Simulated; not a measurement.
## H_N (0) in a 72-atom cell of GaN (P6_3mc)

One charge state (0) of a hydrogen on a lattice site in GaN (P6_3mc), run in a cell of 72 host atoms with 1 N taken out and 1 H put in.

Program: an electronic-structure code. Level of theory: plane-wave PAW DFT, r2SCAN and PBEsol; relaxation and single points of a defect supercell. Results are calculated unless marked as measured.

Report form: the programs' logs are mostly left out.

## Step 1: Starting point

The cell holds 72 atoms: 36 Ga, 35 N and 1 H. Its edges and angles: a = 9.550 Å, b = 9.550 Å, c = 10.368 Å, α = 90.0°, β = 90.0°, γ = 120.0°. It derives from GaN (space group P6_3mc). Nearest the centre at fractional (0.556, 0.444, 0.438): H35 at 0.00 Å, Ga26 at 1.95 Å, Ga58 at 1.95 Å, Ga34 at 1.95 Å, Ga33 at 1.95 Å, N28 at 3.18 Å, N32 at 3.18 Å, N60 at 3.18 Å.

Structure file:

Known beforehand: the electronic dielectric constant, (5.83, 5.83, 6.02), and the static one, (10.10, 10.10, 11.19), computed on the host (DFPT, PBEsol, on the r2SCAN cell), and a cell off the functional's own equilibrium shifts the ionic part.

The cell's shortest repeat is 9.5 Å.

## Step 2: Relaxing the atoms, r2SCAN

Each atom starts 0.05 Å or so off its site in a random direction: a symmetric start keeps its symmetry, and would miss off-centre moves and Jahn–Teller distortions. Forces are taken at one point at (¼, ¼, ¼).

The input, q0.relax/input.yaml:

```yaml
crystal:
  lattice:
    - [3.18327254, 0.0, 0.0]
    - [-1.59163627, 2.75679489, 0.0]
    - [0.0, 0.0, 5.18383161]
  atoms:
    - { symbol: Ga, position: [0.66666667, 0.33333333, 0.49910624] }
    - { symbol: Ga, position: [0.33333333, 0.66666667, 0.99910624] }
    - { symbol: "N", position: [0.66666667, 0.33333333, 0.87589376] }
    - { symbol: "N", position: [0.33333333, 0.66666667, 0.37589376] }
  supercell: [3, 3, 2]
  defects: [{ substitution: { at: 34, symbol: H } }]
basis:
  ecutwfc: 500
  xc_grid: 2
hamiltonian:
  xc: r2scan
  pseudopotentials: { kind: paw, paw: { folder: soft_1 } }
kpoints:
  mp_grid: { grid: [1, 1, 1], shift: [0.25, 0.25, 0.25] }
scf:
  occupations: { method: fixed }
  max_iter: 80
output:
  forces: true
  charged_corrections: { epsilon: [5.83, 5.83, 6.02], static_epsilon: [10.1, 10.1, 11.19] }
relax:
  f_tol: 0.02
  max_steps: 80
  random_displacement: { amplitude: 0.05, seed: 1447 }
checkpoint:
  write: "../q0.relax.run"
  compress: false
  write_wavefunctions: true
  write_every: 100000
```

The run is started by

```
dft run input.yaml --threads 4 --pin off --max-ram 15073MiB --backend cpu --events-out ev --progress --plain --runs-dir out
```

Wall time 5.4 min (4 threads of Arm Neoverse V2, shared host); peak memory 2.8 GiB; 21 min of CPU time.

Relaxation path:

| step | energy less that of the first step (eV) | largest force component (eV/Å) |
| --- | --- | --- |
| 1 | 0.0000 | 1.6503 |
| 2 | -1.5030 | 0.7499 |
| 3 | -2.1575 | 0.7766 |
| 4 | -2.5358 | 0.8800 |
| 5 | -2.9150 | 0.7999 |
| 6 | -3.1832 | 0.5152 |
| 7 | -3.3242 | 0.2625 |
| 8 | -3.3761 | 0.1347 |
| 9 | -3.3625 | 0.1809 |
| 10 | -3.3841 | 0.0430 |
| 11 | -3.3849 | 0.0359 |
| 12 | -3.3851 | 0.0062 |

Relaxation step 9 was tried and not accepted.

The atoms that moved most (Å, from the sites as typed, ahead of the random displacement, the mean shift of all atoms taken out):

| atom | dx | dy | dz | length |
| --- | --- | --- | --- | --- |
| H35 | -0.802 | -0.532 | 0.604 | 1.136 |
| Ga58 | -0.111 | -0.033 | -0.247 | 0.273 |
| Ga33 | 0.169 | 0.135 | 0.129 | 0.252 |
| Ga26 | -0.092 | -0.160 | 0.106 | 0.213 |
| N60 | 0.115 | 0.071 | -0.093 | 0.164 |
| N64 | -0.038 | -0.027 | -0.133 | 0.141 |
| Ga34 | -0.113 | -0.003 | 0.060 | 0.128 |
| N28 | 0.032 | 0.093 | 0.058 | 0.114 |

The largest force component ends at 0.0062 eV/Å, within the tolerance of 0.02 eV/Å. The energy fell by 3.39 eV, counted from the randomly displaced start.

Neighbours of H35 at the end:

| atom | distance (Å) |
| --- | --- |
| Ga26 | 1.635 |
| Ga34 | 1.709 |
| N3 | 2.518 |
| N11 | 2.555 |
| N32 | 2.591 |
| N40 | 2.615 |
| Ga58 | 2.695 |
| Ga33 | 2.698 |
| Ga2 | 2.735 |

## Step 3: Single point on the relaxed structure

The relaxed structure is kept and the sampling changed to a 2×2×2 shifted mesh. This run also reports how far each state near the gap is spread.

The sampling is now a 2×2×2 shifted mesh.

The input, q0.point/input.yaml:

```yaml
crystal:
  checkpoint: "../q0.relax.run"
  host: checkpoint
basis:
  ecutwfc: 500
  xc_grid: 2
hamiltonian:
  xc: r2scan
  pseudopotentials: { kind: paw, paw: { folder: soft_1 } }
kpoints:
  mp_grid: { grid: [2, 2, 2], shift: [0.5, 0.5, 0.5] }
scf:
  occupations: { method: fermi_dirac, width: 0.01 }
  max_iter: 80
output:
  forces: true
  eigenvalues: true
  charged_corrections:
    epsilon: [5.83, 5.83, 6.02]
    static_epsilon: [10.1, 10.1, 11.19]
    defect_position: [0.555556, 0.444444, 0.437947]
  eigenstates: { localisation: true }
  populations: true
  band_densities: [{ bands: [v1, v1] }, { bands: [c1, c1] }]
  write_density: true
  write_potential: true
  volumetric_format: npy
checkpoint:
  read: "../q0.relax.run"
  write: "../q0.point.run"
  compress: false
  write_wavefunctions: false
  write_every: 100000
```

Run time: 2.8 min. Hardware: 4 threads; peak memory 7.2 GiB.

Under r2SCAN at a 2×2×2 shifted mesh the largest force component on this structure is 0.17 eV/Å, so it isn't at rest in these settings.

States next to the filling edge at the first k-point, on the run's own zero (eigenstates.tsv). The participation number counts the atoms that a state is spread over, of 72; bands count from 0.

| spin | band | energy (eV) | occupation | participation | largest share on | share |
| --- | --- | --- | --- | --- | --- | --- |
| both | 316 | 8.725 | 2.00 | 42.6 | N63 | 0.04 |
| both | 317 | 8.782 | 2.00 | 42.0 | N31 | 0.05 |
| both | 318 | 8.801 | 2.00 | 43.1 | N44 | 0.04 |
| both | 319 | 8.998 | 2.00 | 43.7 | N67 | 0.04 |
| both | 320 | 9.052 | 2.00 | 42.7 | N52 | 0.04 |
| both | 321 | 10.301 | 2.00 | 10.1 | Ga58 | 0.20 |
| both | 322 | 12.578 | 0.00 | 15.6 | Ga34 | 0.15 |
| both | 323 | 12.939 | 0.00 | 24.7 | Ga58 | 0.11 |
| both | 324 | 13.649 | 0.00 | 47.9 | Ga58 | 0.07 |
| both | 325 | 14.133 | 0.00 | 62.7 | Ga34 | 0.02 |
| both | 326 | 14.158 | 0.00 | 62.7 | N39 | 0.03 |

Under r2SCAN at the first k-point of a 2×2×2 shifted mesh, the highest filled state is spread over 10 of 72 atoms, and the lowest empty one, 2.28 eV above it, is spread over 16 of 72 atoms.

Valence electrons by atom (Löwdin), nearest atoms first, with the excess over far atoms of the same element, which can also hold differences between inequivalent host sites (the log counts sites from 0):

| atom | distance from the centre (Å) | electrons | excess |
| --- | --- | --- | --- |
| H35 | 1.14 | 1.170 | - |
| Ga58 | 1.76 | 12.470 | 0.320 |
| Ga33 | 1.84 | 12.454 | 0.303 |
| Ga34 | 2.06 | 12.210 | 0.059 |
| Ga26 | 2.14 | 12.215 | 0.064 |
| N64 | 3.04 | 5.791 | -0.027 |
| N28 | 3.08 | 5.798 | -0.021 |
| N36 | 3.12 | 5.800 | -0.018 |

Smooth density of the highest filled band in the ac plane at fractional y = 0.444, through the centre, with atoms of Ga and N within 0.45 Å of it.

Ten even steps from '0' (0.00 Å⁻³) to '9' (0.16 Å⁻³), each cell a mean:
```
000000000000000000000001000
000000000000000000000000000
000000000000000000000000000
000000000000000000000000000
000000000000000000000000000
000000000000000000000000000
000000000000000000000000000
000000000000000000000000000
000000000000000000000000000
000000000000000000000000000
000000000001110000000000000
000000000012320012210000000
000001110001210124430024121
100012220000000257631049452
000000000000013578631012011
000000000000024687520000000
000000000000023224210000000
000000000000001001000000000
000000000000000100000000000
000000000000000000000000000
000000000000000000000000000
000000000000000000000000000
000000000000000000000000000
000000000000000000000000000
```
Columns run along a (9.5 Å), rows up along c (10.4 Å). Atoms in or near the plane, at fractional coordinates: Ga at (0.23, 0.25), N at (0.22, 0.44), Ga at (0.22, 0.75), N at (0.23, 0.94), Ga at (0.58, 0.26), Ga at (0.55, 0.75), N at (0.56, 0.94), Ga at (0.90, 0.25), N at (0.89, 0.43), Ga at (0.89, 0.74), N at (0.89, 0.93).

Smooth density of the lowest empty band in the ac plane at fractional y = 0.444, through the centre, with atoms of Ga and N within 0.45 Å of it.

Values in units of 1e-2 Å⁻³, 13 rows by 16 columns, each cell a mean:
```
 0.0  0.1  0.1  1.0  0.7  0.0  0.0  0.1  0.5  0.7  0.1  0.0  0.0  0.2  0.7  0.2
 0.0  0.0  0.1  0.5  0.3  0.0  0.1  0.0  0.2  0.3  0.1  0.1  0.0  0.1  0.4  0.1
 0.0  0.0  0.1  0.1  0.2  0.3  0.2  0.1  0.0  0.0  0.1  0.1  0.1  0.1  0.0  0.1
 0.0  0.0  0.1  0.0  0.1  0.1  0.1  0.1  0.0  0.0  0.1  0.1  0.1  0.1 -0.1  0.1
 0.0  0.0  0.0  0.1  0.1  0.0  0.1  0.1  0.1  0.1  0.1  0.1  0.0  0.1  0.1  0.1
 0.2  0.2  0.1  0.0  0.0  0.5  1.8  1.8  0.6  0.3  0.5  0.5  0.2  0.0  0.0  0.1
 0.4  0.6  0.5  1.3  1.5  1.0  4.9  4.9  1.1  0.5  1.3  1.3  0.4  0.7  1.2  0.4
 0.4  0.5  1.0  2.3  3.1  0.4  2.5  2.3  0.7  0.7  1.6  1.3  0.3  1.7  2.1  0.9
 0.2  0.2  0.2  0.1  0.1  0.1  0.5  0.7  0.9  1.2  1.6  0.9  0.2  0.1  0.1  0.1
 0.1  0.1  0.1  0.0  0.0  0.1  0.1  0.2  0.3  0.6  0.5  0.3  0.1  0.1 -0.1  0.1
 0.0  0.0  0.0  0.1  0.1  0.0  0.0  0.0  0.1  0.1  0.1  0.1  0.1  0.1  0.1  0.1
 0.1  0.0  0.0  0.1  0.1  0.1  0.1  0.1  0.1  0.1  0.1  0.0  0.0  0.0  0.0  0.1
 0.1  0.1  0.1  0.1  0.1  0.1  0.1  0.1  0.0  0.0  0.0  0.1  0.0  0.0  0.0  0.0
```
Columns run along a (9.5 Å), rows up along c (10.4 Å). Atoms in or near the plane, at fractional coordinates: Ga at (0.23, 0.25), N at (0.22, 0.44), Ga at (0.22, 0.75), N at (0.23, 0.94), Ga at (0.58, 0.26), Ga at (0.55, 0.75), N at (0.56, 0.94), Ga at (0.90, 0.25), N at (0.89, 0.43), Ga at (0.89, 0.74), N at (0.89, 0.93).

Valence density in the ac plane at fractional y = 0.444, through the centre, with atoms of Ga and N within 0.45 Å of it. It is the smooth field of the valence electrons, not physical close to the nuclei.

Ten steps, logarithmic in the rise over the least value, from '0' (0 e/Å³) to '9' (30 e/Å³), each cell a mean:
```
111134542111134542111134442
100135542100135543100135543
000123432000124432000124432
000012221000012221000012221
000025531000024531000024431
101149972111148972100148962
111137852111137862111148962
111112221111112321121113321
111000000011000000111100000
000000000000000000000000000
000000000011100000000000000
111112221111210000111112221
111234542111110001111134442
101245542100000001111135542
000124431000000011000124432
000012221000001221000012221
000014531000014763100014531
100138973110126984100138973
111137862111114652111137972
111112321111111111111112321
011000000011000000011000000
000000000000000000000000000
000000000000000000000000000
111112221111112221111112221
```
Columns run along a (9.5 Å), rows up along c (10.4 Å). Atoms in or near the plane, at fractional coordinates: Ga at (0.23, 0.25), N at (0.22, 0.44), Ga at (0.22, 0.75), N at (0.23, 0.94), Ga at (0.58, 0.26), Ga at (0.55, 0.75), N at (0.56, 0.94), Ga at (0.90, 0.25), N at (0.89, 0.43), Ga at (0.89, 0.74), N at (0.89, 0.93).

## Step 4: Single point on the relaxed structure, PBEsol

PBEsol on the same structure is run to see how far the result rests on the functional, though not on the errors that semilocal functionals share.

The input, q0.pbesol/input.yaml:

```yaml
crystal:
  checkpoint: "../q0.relax.run"
  host: checkpoint
basis:
  ecutwfc: 420
  xc_grid: 2
hamiltonian:
  xc: pbesol
  pseudopotentials: { kind: paw, paw: { folder: soft_1 }, xc_functional: pbe }
kpoints:
  mp_grid: { grid: [2, 2, 2], shift: [0.5, 0.5, 0.5] }
scf:
  occupations: { method: fermi_dirac, width: 0.01 }
  max_iter: 80
output:
  forces: true
  eigenvalues: true
  charged_corrections:
    epsilon: [5.83, 5.83, 6.02]
    static_epsilon: [10.1, 10.1, 11.19]
    defect_position: [0.555556, 0.444444, 0.437947]
checkpoint:
  write: "../q0.pbesol.run"
  compress: false
  write_wavefunctions: false
  write_every: 100000
```

Wall time 99 s (4 threads); peak memory 5.4 GiB.

Under PBEsol at a 2×2×2 shifted mesh the largest force component on this structure is 0.21 eV/Å, so it isn't at rest in these settings. Filled and empty levels lie 1.56 eV apart.

From the caveats of place-levels on the r2SCAN run of this state at a 2×2×2 shifted mesh, each cut to its opening words:

- charge 0: its displacements don't fall off away from the defect: farther atoms stand 0.027 Å off the host's places

## Step 5: Summary of results

* charge: 0
* total moment: none, the run has no spin polarisation
* energy gained in the first finished relaxation of this state as set up: 3.39 eV, from the randomly displaced start
* largest displacement from the ideal sites (r2SCAN): 1.14 Å
* neighbours of H35 (r2SCAN): Ga 1.64, Ga 1.71, N 2.52, N 2.55, N 2.59, N 2.62 Å
* move of H35 off its site: 1.14 Å
* highest filled state at the first k-point: spread over 10 of 72 atoms
* lowest empty state at the first k-point: 2.28 eV above it, spread over 16 of 72 atoms

**Reading.** At charge 0 the cell relaxes by 3.39 eV from its start (a figure that depends in part on that start) in its first finished relaxation; after the last one (r2SCAN) atoms stand up to 1.14 Å from the ideal sites; at the first k-point the highest filled state is spread over 10 of 72 atoms and the lowest empty one lies 2.28 eV above it. place-levels (r2SCAN) holds charge 0 at 0 μB, and puts (+1/0) at 1.49 eV (no change of the lowest state) and (0/−1) at 2.90 eV (with band filling) above the valence top, with a gap of 2.35 eV. The energy fell by 3.385 eV from the randomly displaced start; against the sites as typed, H35 ends farthest off, by 1.14 Å, once the mean shift is taken out. H35 ends 1.14 Å from where it was put, so the defect's name tells the start alone. Under r2SCAN at a 2×2×2 shifted mesh the largest force component on this structure is 0.17 eV/Å, so it isn't at rest in these settings. Keep in mind: r2SCAN makes the gap too small and tends to spread out bound carriers; force components of up to 0.17 eV/Å remain in a run at the final settings.

[Logs are printed without paths, hosts, clocks, repeated set-up lines and the standing remarks that a program may print on its own settings, such as how far it seeks lower states.]

[Hosts, paths, dates, database ids (printed as entryN), source tags and the programs' standing remarks are cut or masked in the printed files.]

[A defect's name tells the site on which it was built; relaxed atoms can leave that site.]

[For some hosts the program warned that the k-mesh of the response run may be too coarse for force constants and the static dielectric constant; such warnings are not shown here.]
